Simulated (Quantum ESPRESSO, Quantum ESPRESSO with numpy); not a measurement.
# Strain and the band edges of CaS (Oldhamite), part 2 of 2

What does a small strain do to the gap and valleys of CaS (Oldhamite)?

Quantum ESPRESSO 7.5; DFT PBE, scalar-relativistic, plane waves, GBRV ultrasoft pseudopotentials.

So far. Step 6 (Ground state of the strained cell: uniform, -1 %): The run ends at a pressure of 2.68 GPa. Step 8 (Ground state of the strained cell: along z, +1 %): The run ends at a pressure of 0.18 GPa.

The database entry behind the starting cell differs from later determinations by our own check (0.1 to 0.3 % short, probably kX units), so it need not match the best structure at ambient conditions.

## 10. Ground state of the strained cell: along z, -1 %

The opposite sign, so that central differences cancel the even orders.

The cell differs from the one that the last finished run ended in (a 4.041 → 4.001 Å, b 4.041 → 4.001 Å, α 60.2 → 59.8°, β 60.2 → 59.8°, γ 59.7 → 60.3°).

Contents of scf.in:

```
&CONTROL
  calculation = 'scf'
  prefix      = 'x'
  outdir      = './tmp'
  pseudo_dir  = './pseudo'
  tprnfor     = .true.
  tstress     = .true.
/
&SYSTEM
  ibrav       = 0
  nat         = 2
  ntyp        = 2
  ecutwfc     = 40.0
  ecutrho     = 240.0
  occupations = 'fixed'
  nbnd        = 10
/
&ELECTRONS
  conv_thr         = 1.0d-10
  mixing_beta      = 0.7
  electron_maxstep = 100
/
ATOMIC_SPECIES
 Ca     40.0780  Ca.upf
 S      32.0600  S.upf
CELL_PARAMETERS angstrom
     0.000000000    2.843000000    2.814570000
     2.843000000    0.000000000    2.814570000
     2.843000000    2.843000000    0.000000000
ATOMIC_POSITIONS crystal
 Ca     0.000000000   0.000000000   0.000000000
 S      0.500000000   0.500000000   0.500000000
K_POINTS automatic
 6 6 6 0 0 0
```

On the command line:

```sh
> OMP_NUM_THREADS=1 mpirun -n 4 pw.x -nk 4 -in scf.in > scf.out
```

Output:

```text
[banner, memory and clock lines left out]
Program PWSCF v.7.5

     Message from routine setup:
     using ibrav=0 with symmetry is DISCOURAGED, use correct ibrav instead

     G-vector sticks info

     bravais-lattice index     =            0
     lattice parameter (alat)  =       7.5600  a.u.
     unit-cell volume          =     307.0382 (a.u.)^3
     number of atoms/cell      =            2
     number of atomic types    =            2
     number of electrons       =        16.00
[...]
atom    2 type  2   force =    -0.00000000    0.00000000    0.00000000

     Total force =     0.000000     Total SCF correction =     0.000000

     Computing stress (Cartesian axis) and pressure

          total   stress  (Ry/bohr**3)                   (kbar)     P=       13.82
   0.00006801  -0.00000000  -0.00000000           10.00       -0.00       -0.00
  -0.00000000   0.00006801   0.00000000           -0.00       10.00        0.00
  -0.00000000   0.00000000   0.00014581           -0.00        0.00       21.45

     XML data file, charge density, pseudopotentials, collected wavefunctions
[key lines of the parts left out:]
!    total energy              =     -99.34154560 Ry
convergence has been achieved in  11 iterations
```

It took 4.1 s on 4 MPI ranks of Intel Xeon Platinum 8488C (Sapphire Rapids), shared host; peak memory 0.37 GiB.

The run ends at a pressure of 1.38 GPa.

## 11. Strained cell: along z, -1 %

Contents of bands.in:

```
&CONTROL
  verbosity = 'high'
  calculation = 'bands'
  prefix      = 'x'
  outdir      = './tmp'
  pseudo_dir  = './pseudo'
/
&SYSTEM
  nbnd = 16
  ibrav       = 0
  nat         = 2
  ntyp        = 2
  ecutwfc     = 40.0
  ecutrho     = 240.0
  occupations = 'fixed'
/
&ELECTRONS
  diago_full_acc = .true.
  diago_thr_init = 1.0d-9
  conv_thr         = 1.0d-10
  mixing_beta      = 0.7
  electron_maxstep = 100
/
ATOMIC_SPECIES
 Ca     40.0780  Ca.upf
 S      32.0600  S.upf
CELL_PARAMETERS angstrom
     0.000000000    2.843000000    2.814570000
     2.843000000    0.000000000    2.814570000
     2.843000000    2.843000000    0.000000000
ATOMIC_POSITIONS crystal
 Ca     0.000000000   0.000000000   0.000000000
 S      0.500000000   0.500000000   0.500000000
K_POINTS crystal
 4
   0.000000000  0.500000000  0.500000000 1
   0.500000000  0.000000000  0.500000000 1
   0.500000000  0.500000000  0.000000000 1
   0.000000000  0.000000000  0.000000000 1
```

On the command line:

```sh
> OMP_NUM_THREADS=1 mpirun -n 4 pw.x -nk 4 -in bands.in > bands.out
```

Output:

```text
[banner, memory and clock lines left out]
Program PWSCF v.7.5

     Atomic positions and unit cell read from directory:
     ./tmp/x.save/

     Message from routine setup:
     using ibrav=0 with symmetry is DISCOURAGED, use correct ibrav instead

     G-vector sticks info

     bravais-lattice index     =            0
     lattice parameter (alat)  =       7.5600  a.u.
     unit-cell volume          =     307.0382 (a.u.)^3
     number of atoms/cell      =            2
     number of atomic types    =            2
     number of electrons       =        16.00
[...]
-32.9687 -14.0915 -14.0122 -14.0111  -4.5489   3.8671   5.3726   5.3867
     8.5172  11.7968  12.2894  13.0064  13.0247  13.0494  16.6395  18.1206

          k = 0.0000 0.7036 0.0000 (  1298 PWs)   bands (ev):

   -32.9687 -14.0915 -14.0122 -14.0111  -4.5489   3.8671   5.3726   5.3867
[...]
k = 0.0000 0.0000 0.7107 (  1298 PWs)   bands (ev):

[...]
k = 0.0000 0.0000 0.0000 (  1339 PWs)   bands (ev):

   -32.9846 -13.9624 -13.9624 -13.9598  -5.1841   6.1812   6.1812   6.1896
    10.3236  10.3236  10.3969  10.4189  10.9324  10.9797  17.0719  19.2559

     XML data file, pseudopotentials, collected wavefunctions
```

Wall time 1.9 s (4 MPI ranks); peak memory 0.37 GiB.

From the highest filled level of the list; bands 1 to 8 are filled. Levels at the listed points:

| k1 | k2 | k3 | band 6 (eV) | band 7 (eV) | band 8 (eV) | band 9 (eV) | band 10 (eV) | band 11 (eV) |
| --- | --- | --- | --- | --- | --- | --- | --- | --- |
| 0 | 0.5 | 0.5 | -2.322 | -0.817 | -0.8029 | 2.328 | 5.607 | 6.1 |
| 0.5 | 0 | 0.5 | -2.322 | -0.817 | -0.8029 | 2.328 | 5.607 | 6.1 |
| 0.5 | 0.5 | 0 | -2.286 | -0.8445 | -0.8445 | 2.322 | 5.639 | 6.078 |
| 0 | 0 | 0 | -0.0084 | -0.0084 | 0 | 4.134 | 4.134 | 4.207 |

## 12. Ground state of the strained cell: shear along [111], +1 %

A shear along [111] gives the trigonal potential and C44.

The cell differs from the one that the last finished run ended in (a 4.001 → 4.061 Å, b 4.001 → 4.061 Å, c 4.021 → 4.061 Å, α 59.8 → 58.7°, β 59.8 → 58.7°, γ 60.3 → 58.7°).

Edit scf.in of step 10 so:

```diff
@@ -26,5 +26,5 @@
 CELL_PARAMETERS angstrom
-     0.000000000    2.843000000    2.814570000
-     2.843000000    0.000000000    2.814570000
-     2.843000000    2.843000000    0.000000000
+     0.056860000    2.871430000    2.871430000
+     2.871430000    0.056860000    2.871430000
+     2.871430000    2.871430000    0.056860000
 ATOMIC_POSITIONS crystal
```

On the command line:

```sh
> OMP_NUM_THREADS=1 mpirun -n 4 pw.x -nk 4 -in scf.in > scf.out
```

Output:

```text
[banner, memory and clock lines left out]
Program PWSCF v.7.5

     Message from routine setup:
     using ibrav=0 with symmetry is DISCOURAGED, use correct ibrav instead

     G-vector sticks info

     bravais-lattice index     =            0
     lattice parameter (alat)  =       7.6746  a.u.
     unit-cell volume          =     310.0471 (a.u.)^3
     number of atoms/cell      =            2
     number of atomic types    =            2
     number of electrons       =        16.00
[...]
atom    2 type  2   force =    -0.00000000    0.00000000   -0.00000000

     Total force =     0.000000     Total SCF correction =     0.000000

     Computing stress (Cartesian axis) and pressure

          total   stress  (Ry/bohr**3)                   (kbar)     P=        7.54
   0.00005129  -0.00004791  -0.00004791            7.54       -7.05       -7.05
  -0.00004791   0.00005129  -0.00004791           -7.05        7.54       -7.05
  -0.00004791  -0.00004791   0.00005129           -7.05       -7.05        7.54

     XML data file, charge density, pseudopotentials, collected wavefunctions
[key lines of the parts left out:]
!    total energy              =     -99.34140793 Ry
convergence has been achieved in  10 iterations
```

Wall time 3.9 s (4 MPI ranks); peak memory 0.37 GiB.

The run ends at a pressure of 0.75 GPa.

## 13. Strained cell: shear along [111], +1 %

Edit bands.in of step 11 so:

```diff
@@ -27,5 +27,5 @@
 CELL_PARAMETERS angstrom
-     0.000000000    2.843000000    2.814570000
-     2.843000000    0.000000000    2.814570000
-     2.843000000    2.843000000    0.000000000
+     0.056860000    2.871430000    2.871430000
+     2.871430000    0.056860000    2.871430000
+     2.871430000    2.871430000    0.056860000
 ATOMIC_POSITIONS crystal
```

On the command line:

```sh
> OMP_NUM_THREADS=1 mpirun -n 4 pw.x -nk 4 -in bands.in > bands.out
```

Output:

```text
[banner, memory and clock lines left out]
Program PWSCF v.7.5

     Atomic positions and unit cell read from directory:
     ./tmp/x.save/

     Message from routine setup:
     using ibrav=0 with symmetry is DISCOURAGED, use correct ibrav instead

     G-vector sticks info

     bravais-lattice index     =            0
     lattice parameter (alat)  =       7.6746  a.u.
     unit-cell volume          =     310.0471 (a.u.)^3
     number of atoms/cell      =            2
     number of atomic types    =            2
     number of electrons       =        16.00
[...]
-33.1091 -14.2260 -14.1496 -14.1463  -4.6219   3.7976   5.2026   5.3489
     8.4344  11.6843  12.1041  12.8474  12.8807  12.9347  16.4586  17.9142

          k =-0.0071 0.7144-0.0071 (  1330 PWs)   bands (ev):

   -33.1091 -14.2260 -14.1496 -14.1463  -4.6219   3.7976   5.2026   5.3489
[...]
k =-0.0071-0.0071 0.7144 (  1330 PWs)   bands (ev):

[...]
k = 0.0000 0.0000 0.0000 (  1315 PWs)   bands (ev):

   -33.1244 -14.1015 -14.1015 -14.0955  -5.2520   5.9790   6.1383   6.1383
    10.0089  10.3202  10.3202  10.3531  10.8475  10.8475  16.9507  19.0416

     XML data file, pseudopotentials, collected wavefunctions
```

Wall time 1.9 s (4 MPI ranks); peak memory 0.37 GiB; 6.7 s of CPU time.

From the highest filled level of the list; bands 1 to 8 are filled. Levels at the listed points:

| k1 | k2 | k3 | band 6 (eV) | band 7 (eV) | band 8 (eV) | band 9 (eV) | band 10 (eV) | band 11 (eV) |
| --- | --- | --- | --- | --- | --- | --- | --- | --- |
| 0 | 0.5 | 0.5 | -2.341 | -0.9356 | -0.7894 | 2.296 | 5.546 | 5.966 |
| 0.5 | 0 | 0.5 | -2.341 | -0.9356 | -0.7894 | 2.296 | 5.546 | 5.966 |
| 0.5 | 0.5 | 0 | -2.341 | -0.9356 | -0.7894 | 2.296 | 5.546 | 5.966 |
| 0 | 0 | 0 | -0.1592 | 0 | 0 | 3.871 | 4.182 | 4.182 |

## 14. Ground state of the strained cell: shear along [111], -1 %

The opposite sign, so that central differences cancel the even orders.

The cell differs from the one that the last finished run ended in (a 4.061 → 3.981 Å, b 4.061 → 3.981 Å, c 4.061 → 3.981 Å, α 58.7 → 61.3°, β 58.7 → 61.3°, γ 58.7 → 61.3°).

Edit scf.in of step 12 so:

```diff
@@ -26,5 +26,5 @@
 CELL_PARAMETERS angstrom
-     0.056860000    2.871430000    2.871430000
-     2.871430000    0.056860000    2.871430000
-     2.871430000    2.871430000    0.056860000
+    -0.056860000    2.814570000    2.814570000
+     2.814570000   -0.056860000    2.814570000
+     2.814570000    2.814570000   -0.056860000
 ATOMIC_POSITIONS crystal
```

On the command line:

```sh
> OMP_NUM_THREADS=1 mpirun -n 4 pw.x -nk 4 -in scf.in > scf.out
```

Output:

```text
[banner, memory and clock lines left out]
Program PWSCF v.7.5

     Message from routine setup:
     using ibrav=0 with symmetry is DISCOURAGED, use correct ibrav instead

     G-vector sticks info

     bravais-lattice index     =            0
     lattice parameter (alat)  =       7.5226  a.u.
     unit-cell volume          =     310.0459 (a.u.)^3
     number of atoms/cell      =            2
     number of atomic types    =            2
     number of electrons       =        16.00
[...]
atom    2 type  2   force =     0.00000000   -0.00000000   -0.00000000

     Total force =     0.000000     Total SCF correction =     0.000000

     Computing stress (Cartesian axis) and pressure

          total   stress  (Ry/bohr**3)                   (kbar)     P=        7.54
   0.00005126   0.00004398   0.00004398            7.54        6.47        6.47
   0.00004398   0.00005126   0.00004398            6.47        7.54        6.47
   0.00004398   0.00004398   0.00005126            6.47        6.47        7.54

     XML data file, charge density, pseudopotentials, collected wavefunctions
[key lines of the parts left out:]
!    total energy              =     -99.34142666 Ry
convergence has been achieved in  10 iterations
```

Run time: 3.9 s. Hardware: 4 MPI ranks; peak memory 0.37 GiB.

The run ends at a pressure of 0.75 GPa.

## 15. Strained cell: shear along [111], -1 %

Edit bands.in of step 13 so:

```diff
@@ -27,5 +27,5 @@
 CELL_PARAMETERS angstrom
-     0.056860000    2.871430000    2.871430000
-     2.871430000    0.056860000    2.871430000
-     2.871430000    2.871430000    0.056860000
+    -0.056860000    2.814570000    2.814570000
+     2.814570000   -0.056860000    2.814570000
+     2.814570000    2.814570000   -0.056860000
 ATOMIC_POSITIONS crystal
```

On the command line:

```sh
> OMP_NUM_THREADS=1 mpirun -n 4 pw.x -nk 4 -in bands.in > bands.out
```

Output:

```text
[banner, memory and clock lines left out]
Program PWSCF v.7.5

     Atomic positions and unit cell read from directory:
     ./tmp/x.save/

     Message from routine setup:
     using ibrav=0 with symmetry is DISCOURAGED, use correct ibrav instead

     G-vector sticks info

     bravais-lattice index     =            0
     lattice parameter (alat)  =       7.5226  a.u.
     unit-cell volume          =     310.0459 (a.u.)^3
     number of atoms/cell      =            2
     number of atomic types    =            2
     number of electrons       =        16.00
[...]
-33.1090 -14.2258 -14.1486 -14.1473  -4.6219   3.7976   5.2008   5.3507
     8.4347  11.6841  12.1021  12.8498  12.8935  12.9219  16.4609  17.9147

          k = 0.0071 0.7002 0.0071 (  1324 PWs)   bands (ev):

   -33.1090 -14.2258 -14.1486 -14.1473  -4.6219   3.7976   5.2008   5.3507
[...]
k = 0.0071 0.0071 0.7002 (  1324 PWs)   bands (ev):

[...]
k = 0.0000 0.0000 0.0000 (  1327 PWs)   bands (ev):

   -33.1243 -14.1034 -14.0974 -14.0974  -5.2520   6.0354   6.0354   6.1845
    10.1647  10.1647  10.1765  10.4989  10.8468  10.8468  16.9514  19.0837

     XML data file, pseudopotentials, collected wavefunctions
```

Elapsed: 1.9 s, on 4 MPI ranks; peak memory 0.37 GiB; 6.7 s of CPU time.

From the highest filled level of the list; bands 1 to 8 are filled. Levels at the listed points:

| k1 | k2 | k3 | band 6 (eV) | band 7 (eV) | band 8 (eV) | band 9 (eV) | band 10 (eV) | band 11 (eV) |
| --- | --- | --- | --- | --- | --- | --- | --- | --- |
| 0 | 0.5 | 0.5 | -2.387 | -0.9838 | -0.8338 | 2.25 | 5.5 | 5.918 |
| 0.5 | 0 | 0.5 | -2.387 | -0.9838 | -0.8338 | 2.25 | 5.5 | 5.918 |
| 0.5 | 0.5 | 0 | -2.387 | -0.9838 | -0.8338 | 2.25 | 5.5 | 5.918 |
| 0 | 0 | 0 | -0.1492 | -0.1492 | 0 | 3.98 | 3.98 | 3.992 |

## 16. Deformation potentials

Levels of different cells share no zero. Differences between bands need none; single edges are taken against the potential at the nuclei and a deep semicore band.

This step: DFT PBE, scalar-relativistic, plane waves, GBRV ultrasoft pseudopotentials (Quantum ESPRESSO with numpy post-processing).

This step gave:

```
bulk modulus                            : 60.3 GPa
conduction volume potential             : 5.813 eV, from the deepest semicore band
valence volume potential                : 3.555 eV, from the deepest semicore band
C11                                     : 131.3 GPa
C12                                     : 24.7 GPa
C44                                     : 33.8 GPa
shear deformation potential b           : -0.249 eV (Bir-Pikus, valence band at Γ)
shear deformation potential d           : -2.968 eV (Bir-Pikus, valence band at Γ)
Ξu of the X valleys                     : 0.546 eV, Herring-Vogt Xi_u of that conduction valley
effective acoustic potentials           : 5.83, 5.01 eV, electrons and holes, as the scattering model takes them: the volume part, with a shear part where a uniaxial potential or b and d were obtained; below cubic symmetry the r.m.s. over the strain directions that were run, each counted once
volume deformation potential of the gap : 2.259 eV, dE_gap/dlnV
pressure coefficient of the gap         : -37.4 meV/GPa
```

Central differences at +-0.01; hydro per unit volume strain; trig: xy = yz = xz; mean over a degenerate set; potential at the nuclei: smooth potential under a Gaussian of 0.2 Å, mean over atoms; neither reference gives absolute potentials. Deformation, by row:

| strain | band | point | kx (Å⁻¹) | ky (Å⁻¹) | kz (Å⁻¹) | dE/d(strain), from the electrostatic potential at the nuclei (eV) | the same from the deepest semicore band (eV) | lowest branch less the mean (eV) | highest branch less the mean (eV) |
| --- | --- | --- | --- | --- | --- | --- | --- | --- | --- |
| hydro | conduction | X | -1.105 | 0 | 0 | 4.359 | 5.813 | - | - |
| hydro | valence | Γ | 0 | 0 | 0 | 2.1 | 3.555 | 0 | 0 |
| zz | conduction | X | -1.105 | 0 | 0 | 4.177 | 5.634 | - | - |
| zz | conduction | X | 0 | 0 | -1.105 | 4.724 | 6.18 | - | - |
| zz | valence | Γ | 0 | 0 | 0 | 2.099 | 3.556 | -0.499 | 0.249 |
| trig | conduction | X | -1.105 | 0 | 0 | -0.019 | -0.015 | - | - |
| trig | valence | Γ | 0 | 0 | 0 | 0.004 | 0.008 | -10.28 | 5.14 |

One per cent more volume, by uniform scaling, moves the gap of 2.35 eV by +23 meV.

## 17. What came out

| Quantity | Value |
| --- | --- |
| bulk modulus | 60.3 GPa |
| conduction volume potential | 5.813 eV, from the deepest semicore band |
| valence volume potential | 3.555 eV, from the deepest semicore band |
| C11 | 131.3 GPa |
| C12 | 24.7 GPa |
| C44 | 33.8 GPa |
| shear deformation potential b | -0.249 eV (Bir-Pikus, valence band at Γ) |
| shear deformation potential d | -2.968 eV (Bir-Pikus, valence band at Γ) |
| Ξu of the X valleys | 0.546 eV, Herring-Vogt Xi_u of that conduction valley |
| effective acoustic potentials | 5.83, 5.01 eV, electrons and holes, as the scattering model takes them: the volume part, with a shear part where a uniaxial potential or b and d were obtained; below cubic symmetry the r.m.s. over the strain directions that were run, each counted once |
| volume deformation potential of the gap | 2.259 eV, dE_gap/dlnV |
| pressure coefficient of the gap | -37.4 meV/GPa |

What this shows: The gap changes by 2.26 eV per unit of uniform volume strain, and by -37 meV per GPa of hydrostatic pressure. Uniform shrinking of the cell narrows the gap. Differences between bands need no reference. Shifts of a single edge depend on the reference, and neither one used here is absolute. Without spin–orbit coupling the valence top is threefold; the coupling would split off one band and change the heavy-hole masses.

[Launcher and loader lines and one remark on files are left out of these logs.]

[Logs are printed without paths, hosts, clocks, repeated set-up lines and the standing remarks that a program may print on its own settings, such as how far it seeks lower states.]

[Hosts, paths, dates, database ids (printed as entryN), source tags and the programs' standing remarks are cut or masked in the printed files.]
